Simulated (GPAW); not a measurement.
## O K-edge XANES of MgCr2O4 (Fd-3m)

What does one-electron theory with a core hole give for the O K edge of MgCr2O4 (Fd-3m)?

Method: X-ray absorption from dipole matrix elements to empty bands, plane-wave PAW LDA+U, in GPAW 26.7.0.

Report form: the programs' logs are mostly left out.

## Step 1: The structure

The structure is cubic, space group Fd-3m (No. 227). Conventional cell: a = 8.329 Å, b = 8.329 Å, c = 8.329 Å, α = 90.00°, β = 90.00°, γ = 90.00°. Cr has 6 O at 1.99 Å nearest. Nearest to Mg lie 4 O at 1.97 Å. Nearest to O lie 1 Mg at 1.97 Å and 3 Cr at 1.99 Å. Farther neighbours and most contacts between anions are not listed.

## Step 2: The field without a hole

The ground state comes first: it tells whether the system has a gap, which decides how the excited electron is treated.

scf.py reads:

```python
import numpy as np
from ase import Atoms
from ase.parallel import parprint, paropen
from gpaw import GPAW, PW, FermiDirac, Mixer, MixerDif, setup_paths
from gpaw.test import gen
setup_paths.insert(0, '.')
gen('O', name='nch1s', xcname='LDA', corehole=(1, 0, 0), write_xml=True)
from gpaw.mpi import world
world.barrier()

atoms = Atoms('Cr4Mg2O8',
    cell=[[0, 4.1644, 4.1644],
     [4.1644, 0, 4.1644],
     [4.1644, 4.1644, 0]],
    scaled_positions=[[0.125, 0.625, 0.125],
     [0.125, 0.125, 0.625],
     [0.625, 0.125, 0.125],
     [0.125, 0.125, 0.125],
     [0.75, 0.75, 0.75],
     [0.5, 0.5, 0.5],
     [0.886285, 0.886285, 0.341145],
     [0.363715, 0.908855, 0.363715],
     [0.886285, 0.886285, 0.886285],
     [0.908855, 0.363715, 0.363715],
     [0.886285, 0.341145, 0.886285],
     [0.363715, 0.363715, 0.908855],
     [0.341145, 0.886285, 0.886285],
     [0.363715, 0.363715, 0.363715]],
    magmoms=[3.0, -3.0, 3.0, -3.0, 0.0, 0.0, 0.0, 0.0, 0.0, 0.0, 0.0, 0.0, 0.0, 0.0],
    pbc=True)
atoms.calc = calc = GPAW(legacy_gpaw=True, mode=PW(500, force_complex_dtype=True), xc='LDA', setups={'Cr': ':d,3', 6: 'nch1s'},
    kpts={'size': (3, 3, 3), 'gamma': True}, occupations=FermiDirac(0.05),
    charge=0, mixer=MixerDif(0.05, 8, 50), maxiter=150,
    convergence={'density': 0.0001, 'eigenstates': 1e-6}, txt='scf.txt')
energy = atoms.get_potential_energy() + calc.get_reference_energy()
ef = calc.get_fermi_level()
out = dict(energy=energy, fermi=ef, forces=atoms.get_forces().tolist(), magmoms=atoms.get_magnetic_moments().tolist())
parprint(f'all-electron energy {energy:.4f} eV, Fermi level {ef:.4f} eV')
ev = np.array([[calc.get_eigenvalues(k, s) for k in range(len(calc.get_ibz_k_points()))] for s in range(calc.get_number_of_spins())])
out['homo'], out['lumo'], out['counts'] = ev[ev < ef].max(), ev[ev > ef].min(), sorted(set((ev < ef).sum((0, 2)).tolist()))
out['filled'] = (ev[:, 0] < ef).sum(1).tolist()
import json
with paropen('out.json', 'w') as f:
    json.dump(out, f)
```

On the command line:

```console
> OMP_NUM_THREADS=1 mpirun -n 4 gpaw python scf.py
```

Wall time 50 s (4 MPI ranks of Intel Xeon Platinum 8488C (Sapphire Rapids), shared host); peak memory 0.32 GiB; 3.3 min of CPU time.

The mesh shows a gap of 3.49 eV, so the hole is first treated in a charged cell, without the excited electron.

Site moments (μB): 2.80, -2.80, 2.80, -2.80, 0.00, 0.00, 0.00, 0.00, 0.00, 0.00, 0.00, 0.00, 0.00, 0.00.

## Step 3: Cell without a hole, the energy reference

The photon energy needs a difference of total energies, so the cell and mesh of the coming hole run are first run without a hole.

Changes to scf.py since step 2:

```diff
@@ -31,3 +31,3 @@
 atoms.calc = calc = GPAW(legacy_gpaw=True, mode=PW(500, force_complex_dtype=True), xc='LDA', setups={'Cr': ':d,3', 6: 'nch1s'},
-    kpts={'size': (3, 3, 3), 'gamma': True}, occupations=FermiDirac(0.05),
+    kpts={'size': (3, 3, 3), 'gamma': True}, occupations=FermiDirac(0.02),
     charge=0, mixer=MixerDif(0.05, 8, 50), maxiter=150,
```

It took 53 s on 4 MPI ranks; peak memory 0.32 GiB; 3.5 min of CPU time.

Reference energy: -141301.817 eV with the cores included.

## Step 4: Spectrum with FCH, O atom 7

The holes are 5.9 Å apart. In GPAW the data set carries the hole's charge, so charge=0 means a charged cell and charge=-1 a neutral one. The excited electron is left out and a uniform background balances the charge. After the field has converged, empty bands are computed with the density fixed and the dipole matrix elements are summed.

The absorber has 1 Mg at 1.97 Å and 3 Cr at 1.99 Å (distorted tetrahedral, site symmetry 3m).

xas.py reads:

```python
import numpy as np
from ase import Atoms
from ase.parallel import parprint, paropen
from gpaw import GPAW, PW, FermiDirac, Mixer, MixerDif, setup_paths
from gpaw.test import gen
setup_paths.insert(0, '.')
gen('O', name='fch1s', xcname='LDA', corehole=(1, 0, 1), write_xml=True)
from gpaw.mpi import world
world.barrier()

atoms = Atoms('Cr4Mg2O8',
    cell=[[0, 4.1644, 4.1644],
     [4.1644, 0, 4.1644],
     [4.1644, 4.1644, 0]],
    scaled_positions=[[0.125, 0.625, 0.125],
     [0.125, 0.125, 0.625],
     [0.625, 0.125, 0.125],
     [0.125, 0.125, 0.125],
     [0.75, 0.75, 0.75],
     [0.5, 0.5, 0.5],
     [0.886285, 0.886285, 0.341145],
     [0.363715, 0.908855, 0.363715],
     [0.886285, 0.886285, 0.886285],
     [0.908855, 0.363715, 0.363715],
     [0.886285, 0.341145, 0.886285],
     [0.363715, 0.363715, 0.908855],
     [0.341145, 0.886285, 0.886285],
     [0.363715, 0.363715, 0.363715]],
    magmoms=[3.0, -3.0, 3.0, -3.0, 0.0, 0.0, 0.0, 0.0, 0.0, 0.0, 0.0, 0.0, 0.0, 0.0],
    pbc=True)
atoms.calc = calc = GPAW(legacy_gpaw=True, mode=PW(500, force_complex_dtype=True), xc='LDA', setups={'Cr': ':d,3', 6: 'fch1s'},
    kpts={'size': (3, 3, 3), 'gamma': True}, occupations=FermiDirac(0.02),
    charge=0, mixer=MixerDif(0.05, 8, 50), maxiter=150,
    convergence={'density': 0.0001, 'eigenstates': 1e-6}, txt='scf.txt')
energy = atoms.get_potential_energy() + calc.get_reference_energy()
ef = calc.get_fermi_level()
out = dict(energy=energy, fermi=ef, forces=atoms.get_forces().tolist(), magmoms=atoms.get_magnetic_moments().tolist())
parprint(f'all-electron energy {energy:.4f} eV, Fermi level {ef:.4f} eV')
ev = np.array([[calc.get_eigenvalues(k, s) for k in range(len(calc.get_ibz_k_points()))] for s in range(calc.get_number_of_spins())])
out['homo'], out['lumo'], out['counts'] = ev[ev < ef].max(), ev[ev > ef].min(), sorted(set((ev < ef).sum((0, 2)).tolist()))
out['filled'] = (ev[:, 0] < ef).sum(1).tolist()

from ase.units import Ha
from gpaw.xas import dipole_matrix_elements
nb = int(calc.get_number_of_electrons() / 2) + 109
top, nb = nb, nb + 8 + nb // 12
nscf = calc.fixed_density(kpts={'size': (4, 4, 4), 'gamma': True}, nbands=nb,
    convergence={'bands': top, 'eigenstates': 5e-3}, maxiter=60, txt='nscf.txt')
cell = atoms.cell.array
ops = [cell.T @ U.T @ np.linalg.inv(cell.T) for U in nscf.wfs.kd.symmetry.op_scc]
filled = [46, 46]  # bands filled in the ground state, by spin
E = np.arange(-6, 34, 0.1)
fwhm = np.interp(E, [4, 25], [0.9, 3.5])
Y, X, zero, highest = 0, 0, 1e9, 1e9
for spin in range(nscf.get_number_of_spins()):
    wfs = nscf.wfs
    mine = wfs.bd.get_slice()  # this rank's bands
    A = dipole_matrix_elements(wfs.setups[6])
    eps = np.zeros((wfs.kd.nibzkpts, nb))
    d = np.zeros((3, A.shape[1], wfs.kd.nibzkpts, nb), complex)
    for kpt in wfs.kpt_u:
        if kpt.s == spin and 6 in kpt.P_ani:
            eps[kpt.k, mine] = kpt.eps_n * Ha
            d[:, :, kpt.k, mine] = (kpt.weight * wfs.nspins / 2) ** 0.5 * np.inner(A, kpt.P_ani[6])
    world.sum(eps)
    world.sum(d)
    T = np.einsum('amkn,bmkn->abkn', d, d.conj()).real
    T = sum(np.einsum('ai,ijkn,bj->abkn', R, T, R) for R in ops) / len(ops)
    empty = np.ones_like(eps, bool) & (np.arange(nb) >= filled[spin])
    zero, highest = min(zero, eps[empty].min()), min(highest, eps[:, top - 1].min())
    lines = [(eps, T, empty)] if spin == 0 else lines + [(eps, T, empty)]
for eps, T, empty in lines:
    f = np.einsum('aakn->akn', T).reshape(3, -1)
    x = eps.ravel() - zero
    w = np.interp(x, E, fwhm) / 2.35482
    g = np.exp(-0.5 * ((E[:, None] - x) / w) ** 2) / (w * (2 * np.pi) ** 0.5)
    Y = Y + (f * empty.ravel()) @ g.T
    X = X + (f * ~empty.ravel()) @ g.T
out.update(E=E.round(2).tolist(), xas=Y.tolist(), xes=X.tolist(), zero=zero, valid=highest - zero, nk=len(eps), nb=nb)
for i in range(0, len(E), 10):
    parprint(f'{E[i]:7.2f}', *(f'{v:10.3e}' for v in Y[:, i]))
import json
with paropen('out.json', 'w') as f:
    json.dump(out, f)
```

On the command line:

```console
> OMP_NUM_THREADS=1 mpirun -n 4 gpaw python xas.py
```

The job ended after 2.5 min (4 MPI ranks; peak memory 0.66 GiB; 10 min of CPU time).

The O K spectrum, O atom 7, full core hole (charged cell) (energy from the lowest empty level; intensity scaled to a mean of 1 over the first 20 eV):

| E (eV) | intensity |
| --- | --- |
| -2.00 | 0.00 |
| -1.25 | 0.00 |
| -0.50 | 0.06 |
| 0.25 | 1.14 |
| 1.00 | 1.33 |
| 1.75 | 1.02 |
| 2.50 | 1.29 |
| 3.25 | 0.72 |
| 4.00 | 0.65 |
| 4.75 | 1.23 |
| 5.50 | 1.34 |
| 6.25 | 0.51 |
| 7.00 | 0.59 |
| 7.75 | 1.12 |
| 8.50 | 1.41 |
| 9.25 | 1.92 |
| 10.00 | 2.06 |
| 10.75 | 1.49 |
| 11.50 | 1.07 |
| 12.25 | 0.85 |
| 13.00 | 0.70 |
| 13.75 | 0.60 |
| 14.50 | 0.62 |
| 15.25 | 0.72 |
| 16.00 | 0.82 |
| 16.75 | 0.87 |
| 17.50 | 0.85 |
| 18.25 | 0.74 |
| 19.00 | 0.62 |
| 19.75 | 0.57 |
| 20.50 | 0.57 |
| 21.25 | 0.61 |
| 22.00 | 0.64 |
| 22.75 | 0.66 |
| 23.50 | 0.67 |
| 24.25 | 0.65 |
| 25.00 | 0.64 |
| 25.75 | 0.63 |
| 26.50 | 0.64 |
| 27.25 | 0.67 |
| 28.00 | 0.71 |
| 28.75 | 0.76 |
| 29.50 | 0.81 |
| 30.25 | 0.87 |

Main maxima below 24 eV (height): 0.6 eV (1.62), 2.6 eV (1.30), 5.2 eV (1.50), 9.7 eV (2.12) and 16.9 eV (0.88). A K edge sees empty p states; the first features are O p mixed into the empty d states of the Cr neighbours, and the broad ones above probably into the cations' higher empty bands.

The hole costs E(hole) − E(ground) = 518.26 eV, and the lowest empty level of the hole cell on the spectrum's mesh lies at 8.03 eV, which puts the zero at 526.29 eV. The functional and the charged cell's background leave an error in such absolute values: in the free atom LDA prices this hole 4.1 eV below PBE (computed apart), and PBE is itself good to a few eV.

## Step 5: Spectrum with XCH, O atom 7

The holes are 5.9 Å apart. In GPAW the data set carries the hole's charge, so charge=0 means a charged cell and charge=-1 a neutral one. The excited electron is kept in the cell, where it fills the lowest empty states and screens the hole. After the field has converged, empty bands are computed with the density fixed and the dipole matrix elements are summed.

Changed against the first core-hole run: core hole to XCH, with the smearing that suits a partly filled band.

Changes to xas.py since step 4:

```diff
@@ -31,4 +31,4 @@
 atoms.calc = calc = GPAW(legacy_gpaw=True, mode=PW(500, force_complex_dtype=True), xc='LDA', setups={'Cr': ':d,3', 6: 'fch1s'},
-    kpts={'size': (3, 3, 3), 'gamma': True}, occupations=FermiDirac(0.02),
-    charge=0, mixer=MixerDif(0.05, 8, 50), maxiter=150,
+    kpts={'size': (3, 3, 3), 'gamma': True}, occupations=FermiDirac(0.04),
+    charge=-1, mixer=MixerDif(0.05, 8, 50), maxiter=150,
     convergence={'density': 0.0001, 'eigenstates': 1e-6}, txt='scf.txt')
```

It took 3.6 min on 4 MPI ranks; peak memory 0.24 GiB.

The iterations didn't settle within their limit, so this step gives no result.

## Step 6: What came out

```
absorber and edge                                    : O K, atom 7 of the ground-state input (counted from 1)
surroundings                                         : 1 Mg at 1.97 Å and 3 Cr at 1.99 Å (distorted tetrahedral, site symmetry 3m)
highest intensity below 16 eV                        : 9.7 eV above the zero, height 2.12
photon energy of the zero (spin-polarised hole, raw) : 526.3 eV (LDA puts this hole about 4 eV below PBE, itself good to a few eV)
```

The O K edge of atom 7, with 1 Mg at 1.97 Å and 3 Cr at 1.99 Å (distorted tetrahedral, site symmetry 3m), has its highest intensity of the first 16 eV at 9.7 eV above the zero, near 536 eV in photon energy (LDA puts this hole about 4 eV below PBE, itself good to a few eV), 2.1 times the mean level of the first 20 eV (Gaussian full width 0.9 eV up to 4 eV, rising linearly to 3.5 eV at 25 eV). The hole lies in one spin channel, while the script sums the empty states of both and takes the lower zero; where the two channels are split, this blurs and shifts the curve. The spins start antiferromagnetically in a simple order, which needn't be the measured one; gap and edge can depend on it. The holes are only 5.9 Å apart, so the shape is probably not converged with cell size; no larger cell was run here. The mesh is coarse (0.33 Å⁻¹ between points), so small maxima may be mesh ripples. Lifetime broadening is put in by hand, and intensities beyond about 20 eV depend on it and on the partial waves; weight that the partial waves miss at high energy is lost. The structure is a published determination, not relaxed.

[Logs are printed without paths, hosts, clocks, repeated set-up lines and the standing remarks that a program may print on its own settings, such as how far it seeks lower states.]

[Hosts, paths, dates, database ids (printed as entryN), source tags and the programs' standing remarks are cut or masked in the printed files.]

[Lists of maxima count a maximum above −3 eV only where it reaches 4 % of the highest in the window and stands out from its surroundings by 2 % of it (1.5 % where it reaches 55 %); shoulders and weaker maxima are passed over, and of the rest the first, up to two pre-edge ones and the few strongest are named.]
